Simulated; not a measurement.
# Mo_Al (+1) in a 54-atom cell of AlN (F-43m), part 2 of 3

How does the lattice of AlN (F-43m) respond to Mo_Al at charge +1, and which states lie at the filling edge? The model is a cell of 54 host atoms with 1 Al taken out and 1 Mo put in.

Plane-wave PAW DFT, r2SCAN; relaxation and single points of a defect supercell at fixed charge in a uniform background.

So far. Step 2 (Relaxation, r2SCAN): After 60 cycles the residual stands at 0.45, against 0.48 at cycle 31 and a least value of 0.095. The cap of 60 cycles in the input ended the loop.

### Step 3. Geometry

Level of this step: plane-wave PAW DFT, r2SCAN; relaxation of all atoms of a defect supercell at fixed charge in a uniform background; PAW set soft_1.

Random displacements of about 0.05 Å break the site symmetry at the start, so that the relaxation can reach a distorted minimum if there is one. Forces are taken at one point at (¼, ¼, ¼). The cell holds 1 electron fewer than the neutral one, with a uniform background that keeps it neutral on the whole.

Run again with a Fermi–Dirac width of 0.01 eV in place of fixed occupations.

File qp1.relax_smeared/input.yaml:

```yaml
crystal:
  lattice:
    - [0.0, 6.55418986, 6.55418986]
    - [6.55418986, 0.0, 6.55418986]
    - [6.55418986, 6.55418986, 0.0]
  atoms:
    - { symbol: Al, position: [0.0, 0.0, 0.0] }
    - { symbol: "N", position: [0.08333333, 0.08333333, 0.08333333] }
    - { symbol: Al, position: [0.0, 0.0, 0.33333333] }
    - { symbol: "N", position: [0.08333333, 0.08333333, 0.41666667] }
    - { symbol: Al, position: [0.0, 0.0, 0.66666667] }
    - { symbol: "N", position: [0.08333333, 0.08333333, 0.75] }
    - { symbol: Al, position: [0.0, 0.33333333, 0.0] }
    - { symbol: "N", position: [0.08333333, 0.41666667, 0.08333333] }
    - { symbol: Al, position: [0.0, 0.33333333, 0.33333333] }
    - { symbol: "N", position: [0.08333333, 0.41666667, 0.41666667] }
    - { symbol: Al, position: [0.0, 0.33333333, 0.66666667] }
    - { symbol: "N", position: [0.08333333, 0.41666667, 0.75] }
    - { symbol: Al, position: [0.0, 0.66666667, 0.0] }
    - { symbol: "N", position: [0.08333333, 0.75, 0.08333333] }
    - { symbol: Al, position: [0.0, 0.66666667, 0.33333333] }
    - { symbol: "N", position: [0.08333333, 0.75, 0.41666667] }
    - { symbol: Al, position: [0.0, 0.66666667, 0.66666667] }
    - { symbol: "N", position: [0.08333333, 0.75, 0.75] }
    - { symbol: Al, position: [0.33333333, 0.0, 0.0] }
    - { symbol: "N", position: [0.41666667, 0.08333333, 0.08333333] }
    - { symbol: Al, position: [0.33333333, 0.0, 0.33333333] }
    - { symbol: "N", position: [0.41666667, 0.08333333, 0.41666667] }
    - { symbol: Al, position: [0.33333333, 0.0, 0.66666667] }
    - { symbol: "N", position: [0.41666667, 0.08333333, 0.75] }
    - { symbol: Al, position: [0.33333333, 0.33333333, 0.0] }
    - { symbol: "N", position: [0.41666667, 0.41666667, 0.08333333] }
    - { symbol: Al, position: [0.33333333, 0.33333333, 0.33333333] }
    - { symbol: "N", position: [0.41666667, 0.41666667, 0.41666667] }
    - { symbol: Al, position: [0.33333333, 0.33333333, 0.66666667] }
    - { symbol: "N", position: [0.41666667, 0.41666667, 0.75] }
    - { symbol: Al, position: [0.33333333, 0.66666667, 0.0] }
    - { symbol: "N", position: [0.41666667, 0.75, 0.08333333] }
    - { symbol: Al, position: [0.33333333, 0.66666667, 0.33333333] }
    - { symbol: "N", position: [0.41666667, 0.75, 0.41666667] }
    - { symbol: Mo, position: [0.33333333, 0.66666667, 0.66666667] }
    - { symbol: "N", position: [0.41666667, 0.75, 0.75] }
    - { symbol: Al, position: [0.66666667, 0.0, 0.0] }
    - { symbol: "N", position: [0.75, 0.08333333, 0.08333333] }
    - { symbol: Al, position: [0.66666667, 0.0, 0.33333333] }
    - { symbol: "N", position: [0.75, 0.08333333, 0.41666667] }
    - { symbol: Al, position: [0.66666667, 0.0, 0.66666667] }
    - { symbol: "N", position: [0.75, 0.08333333, 0.75] }
    - { symbol: Al, position: [0.66666667, 0.33333333, 0.0] }
    - { symbol: "N", position: [0.75, 0.41666667, 0.08333333] }
    - { symbol: Al, position: [0.66666667, 0.33333333, 0.33333333] }
    - { symbol: "N", position: [0.75, 0.41666667, 0.41666667] }
    - { symbol: Al, position: [0.66666667, 0.33333333, 0.66666667] }
    - { symbol: "N", position: [0.75, 0.41666667, 0.75] }
    - { symbol: Al, position: [0.66666667, 0.66666667, 0.0] }
    - { symbol: "N", position: [0.75, 0.75, 0.08333333] }
    - { symbol: Al, position: [0.66666667, 0.66666667, 0.33333333] }
    - { symbol: "N", position: [0.75, 0.75, 0.41666667] }
    - { symbol: Al, position: [0.66666667, 0.66666667, 0.66666667] }
    - { symbol: "N", position: [0.75, 0.75, 0.75] }
  host:
    repeats: [3, 3, 3]
    atoms:
      - { symbol: Al, position: [0.0, 0.0, 0.0] }
      - { symbol: "N", position: [0.25, 0.25, 0.25] }
total_charge: 1
basis:
  ecutwfc: 500
  xc_grid: 2
hamiltonian:
  xc: r2scan
  pseudopotentials: { kind: paw, paw: { folder: soft_1 } }
kpoints:
  mp_grid: { grid: [1, 1, 1], shift: [0.25, 0.25, 0.25] }
scf:
  occupations: { method: fermi_dirac, width: 0.01 }
  max_iter: 60
output:
  forces: true
  charged_corrections:
    epsilon: 4.64
    static_epsilon: 8.51
    defect_position: [0.333333, 0.666667, 0.666667]
relax:
  f_tol: 0.02
  max_steps: 80
  random_displacement: { amplitude: 0.05, seed: 8517 }
checkpoint:
  write: "../qp1.relax_smeared.run"
  compress: false
  write_wavefunctions: true
  write_every: 100000
```

Run with:

```console
dft run input.yaml --threads 4 --pin off --max-ram 7536MiB --backend cpu --events-out ev --progress --plain --runs-dir out
```

Numbers of over 12 decimals in the logs are rounded to 6 here.

The program printed:

```text
[...]
Crystal: 54 atoms, lattice volume = 563.102 Å³
Basis set: ecut = 500 eV, 14331 PW (Γ), exchange–correlation on 144×144×144 points (8 copies of the dense FFT grid, shifted against one another)
Bands: 167, of which v1, the nominal top of the filled ones, is band 113 counted from 1 (112 counted from 0)
Symmetry: 1 space group operations
k-points: 1
[...]
SCF iter   1: F=—  HF=-29526.904055 eV  |F-HF|=—  |Δ(HF+E_count)|=         —  Δρ=1.43e-1  dr2=1.41e2  dr2_τ=1.57e1  ethr=3.10e-3  ⟨swp⟩=6.0  Hψ=719  notcnv=0  defer=22
[...]
SCF iter  15: F=-29495.125822 eV  HF=-29495.125822 eV  |F-HF|=4.06e-8  |Δ(HF+E_count)|=   2.27e-5  Δρ=2.17e-5  dr2=1.45e-6  dr2_τ=2.57e-6  ethr=4.42e-9  ⟨swp⟩=3.0  Hψ=519  notcnv=0
SCF 1 converged in 15 iterations: F = -29495.125822 eV  dr2 = 1.45e-6
[...]
relax step   1: F+E_penalty+E_count = -29495.12582214 eV  Δ(F+E_penalty+E_count) = +0.000e0 eV  max|allowed force component| = 2.550e0 eV/Å  Δτ_max = 0.0000 Å  (15 SCF iters, dr2 threshold 1.00e-5 eV, accepted)
[... the SCF cycles and remarks between the steps are left out from here to the last step ...]
relax step   2: F+E_penalty+E_count = -29496.53690400 eV  Δ(F+E_penalty+E_count) = -1.411e0 eV  max|allowed force component| = 1.009e0 eV/Å  Δτ_max = 0.0891 Å  (15 SCF iters, dr2 threshold 1.00e-4 eV, accepted)
relax step   3: F+E_penalty+E_count = -29496.90589677 eV  Δ(F+E_penalty+E_count) = -3.690e-1 eV  max|allowed force component| = 1.115e-1 eV/Å  Δτ_max = 0.0389 Å  (17 SCF iters, dr2 threshold 6.36e-5 eV, accepted)
relax step   4: F+E_penalty+E_count = -29496.89215821 eV  Δ(F+E_penalty+E_count) = +1.374e-2 eV  max|allowed force component| = 1.908e-1 eV/Å  Δτ_max = 0.0298 Å  (14 SCF iters, dr2 threshold 7.77e-7 eV, rejected (line search))
relax step   5: F+E_penalty+E_count = -29496.90956707 eV  Δ(F+E_penalty+E_count) = -3.670e-3 eV  max|allowed force component| = 5.089e-2 eV/Å  Δτ_max = 0.0146 Å  (16 SCF iters, accepted)
relax step   6: F+E_penalty+E_count = -29496.91001641 eV  Δ(F+E_penalty+E_count) = -4.493e-4 eV  max|allowed force component| = 5.091e-2 eV/Å  Δτ_max = 0.0233 Å  (19 SCF iters, accepted)
relax step   7: F+E_penalty+E_count = -29496.91049352 eV  Δ(F+E_penalty+E_count) = -4.771e-4 eV  max|allowed force component| = 8.139e-3 eV/Å  Δτ_max = 0.0081 Å  (10 SCF iters, dr2 threshold 5.40e-7 eV, accepted)
iter 1 solved again at ethr=1.29e-10 eV; its pass at ethr=3.10e-3 eV (dr2=2.91e-7 eV) is discarded
[...]
SCF iter   5: F=-29496.910494 eV  HF=-29496.910494 eV  |F-HF|=4.65e-8  |Δ(HF+E_count)|=   4.46e-9  Δρ=5.02e-6  dr2=9.04e-8  dr2_τ=8.77e-9  ethr=4.42e-11  ⟨swp⟩=2.0  Hψ=404  notcnv=0
SCF 8 converged in 5 iterations: F = -29496.910494 eV  dr2 = 9.04e-8
relax step   8: F+E_penalty+E_count = -29496.91049360 eV  Δ(F+E_penalty+E_count) = -7.948e-8 eV  max|allowed force component| = 8.129e-3 eV/Å  Δτ_max = 0.0000 Å  (5 SCF iters, accepted)
NSCF: frozen V_eff on 1 k-points
the band table was solved once a step of the walk had ended and its energy, with any forces and stress, was formed, with the checks that follow a solve (878 applications of the Hamiltonian). They found nothing against the state; [...]
[...]
SCF iter   3: F=-29496.910494 eV  HF=-29496.910494 eV  |F-HF|=1.37e-8  |Δ(HF+E_count)|=   2.59e-8  Δρ=1.06e-6  dr2=1.89e-8  dr2_τ=2.80e-10  ethr=4.00e-11  ⟨swp⟩=1.0  Hψ=406  notcnv=0
SCF 9 converged in 3 iterations: F = -29496.910494 eV  dr2 = 1.89e-8
[...]
SCF converged after 3 iterations
Free energy (F): -29496.910494 eV
[...]
Internal energy: -29496.882768 eV  (E = F + TS)
E sigma→0 (E₀):  -29496.896631 eV
Entropy (-TS):   -0.027726 eV (-0.513 meV/atom)
Fermi energy:    10.168464 eV
[...]
--- Forces (eV/Å), atoms counted from 1 ---
  atom   1  Al     0.00209680     0.00130226     0.00235881
  atom   2  N     -0.00006856    -0.00085228    -0.00229182
  [... 2 atoms left out ...]
  atom   5  Al    -0.00043373    -0.00029589     0.00142986
  [... 7 atoms left out ...]
  atom  13  Al    -0.00111668     0.00131167     0.00000342
  [... 4 atoms left out ...]
  atom  18  N     -0.00332622     0.00347399     0.00197200
  [... 4 atoms left out ...]
  atom  23  Al     0.00623716     0.00025212     0.00358083
  [... 6 atoms left out ...]
  atom  30  N      0.00247754    -0.00328372     0.00154952
  atom  31  Al     0.00617406     0.00605646    -0.00025409
  [... 2 atoms left out ...]
  atom  34  N      0.00253636     0.00234945    -0.00206350
  atom  35  Mo    -0.00442254    -0.00627324    -0.00860132
  atom  36  N      0.00182761     0.00191103     0.00103993
  [... 16 atoms left out ...]
  atom  53  Al    -0.00145268     0.00531157     0.00292532
  [... 1 atom left out ...]
  max |Σ_I F_I| component: 2.61e-2 eV/Å
--- Charged-cell corrections in eV (Makov–Payne, q = +1.000 e, ε = 8.510) ---
  F (periodic)     = -29496.910494  (uncorrected; the corrections below are reported, never added to it)
  E_corr1          = +0.295917  (monopole, q²α_M/2εL)
  F Makov-Payne    = -29496.614577  (F + E_corr1; no measured alignment; for a localised charge, not one spread in a band: unchecked)
  no potential alignment in this run, which stands beside a crystal: run the host's input off dft write-host-input, and read the two finished runs by dft place-levels (neither reads a slab, a wire or a sheet, whose cell leaves a vacuum)
--- Band table (eV) ---
[...]
--- Relaxed structure (8 steps of the walk, 7 accepted, 0 SCFs on fresh bases) ---
  F+E_penalty+E_count = -29496.91049360 eV   max|allowed force component| = 8.129e-3 eV/Å
  atoms:
    - { symbol: Al, position: [-0.000402, 0.001508, -0.000758] }
    - { symbol: N, position: [0.083614, 0.084686, 0.082412] }
    [... 2 atoms left out ...]
    - { symbol: Al, position: [-0.003383, 0.007098, 0.664446] }
    [... 7 atoms left out ...]
    - { symbol: Al, position: [-0.003394, 0.666690, 0.004862] }
    [... 4 atoms left out ...]
    - { symbol: N, position: [0.072442, 0.755138, 0.752887] }
    [... 4 atoms left out ...]
    - { symbol: Al, position: [0.332253, 0.005923, 0.664333] }
    [... 6 atoms left out ...]
    - { symbol: N, position: [0.420857, 0.406695, 0.752935] }
    - { symbol: Al, position: [0.332256, 0.666602, 0.003623] }
    [... 2 atoms left out ...]
    - { symbol: N, position: [0.420843, 0.755156, 0.404463] }
    - { symbol: Mo, position: [0.332336, 0.666550, 0.664315] }
    - { symbol: N, position: [0.419570, 0.753899, 0.751599] }
    [... 16 atoms left out ...]
    - { symbol: Al, position: [0.671590, 0.666589, 0.664328] }
    [... 1 atom left out ...]
```

Elapsed: 1.8 min, on 4 threads of Arm Neoverse V1, shared host; peak memory 1.2 GiB; 7 min of CPU time.

Relaxation path:

| step | energy less that of the first step (eV) | largest force component (eV/Å) |
| --- | --- | --- |
| 1 | 0.0000 | 2.5504 |
| 2 | -1.4111 | 1.0087 |
| 3 | -1.7801 | 0.1115 |
| 4 | -1.7663 | 0.1908 |
| 5 | -1.7837 | 0.0509 |
| 6 | -1.7842 | 0.0509 |
| 7 | -1.7847 | 0.0081 |
| 8 | -1.7847 | 0.0081 |

Relaxation step 4 was tried and not accepted.

The atoms that moved most (Å, from the sites as typed, ahead of the random displacement, the mean shift of all atoms taken out):

```csv
atom,dx,dy,dz,length
N30,-0.046,0.053,-0.046,0.084
N34,-0.046,-0.046,0.053,0.084
N18,0.052,-0.046,-0.046,0.084
N36,0.036,0.036,0.036,0.062
Al33,-0.035,-0.035,-0.013,0.051
Al17,-0.013,-0.035,-0.035,0.051
Al29,-0.035,-0.013,-0.035,0.051
Al25,0.016,0.032,-0.031,0.047
```

The largest force component ends at 0.0081 eV/Å, within the tolerance of 0.02 eV/Å. The energy fell by 1.78 eV, counted from the randomly displaced start.

Neighbours of Mo35 at the end:

```csv
atom,distance (Å)
N34,1.967
N30,1.967
N18,1.967
N36,1.982
Al29,3.116
Al33,3.117
Al17,3.117
Al51,3.134
Al47,3.134
Al21,3.134
Al25,3.134
Al5,3.134
Al13,3.134
Al53,3.145
Al31,3.145
Al23,3.145
```

[end of part 2 of 3]

[Logs are printed without paths, hosts, clocks, repeated set-up lines and the standing remarks that a program may print on its own settings, such as how far it seeks lower states.]

[Hosts, paths, dates, database ids (printed as entryN), source tags and the programs' standing remarks are cut or masked in the printed files.]

[A defect's name tells the site on which it was built; relaxed atoms can leave that site.]

[For some hosts the program warned that the k-mesh of the response run may be too coarse for force constants and the static dielectric constant; such warnings are not shown here.]
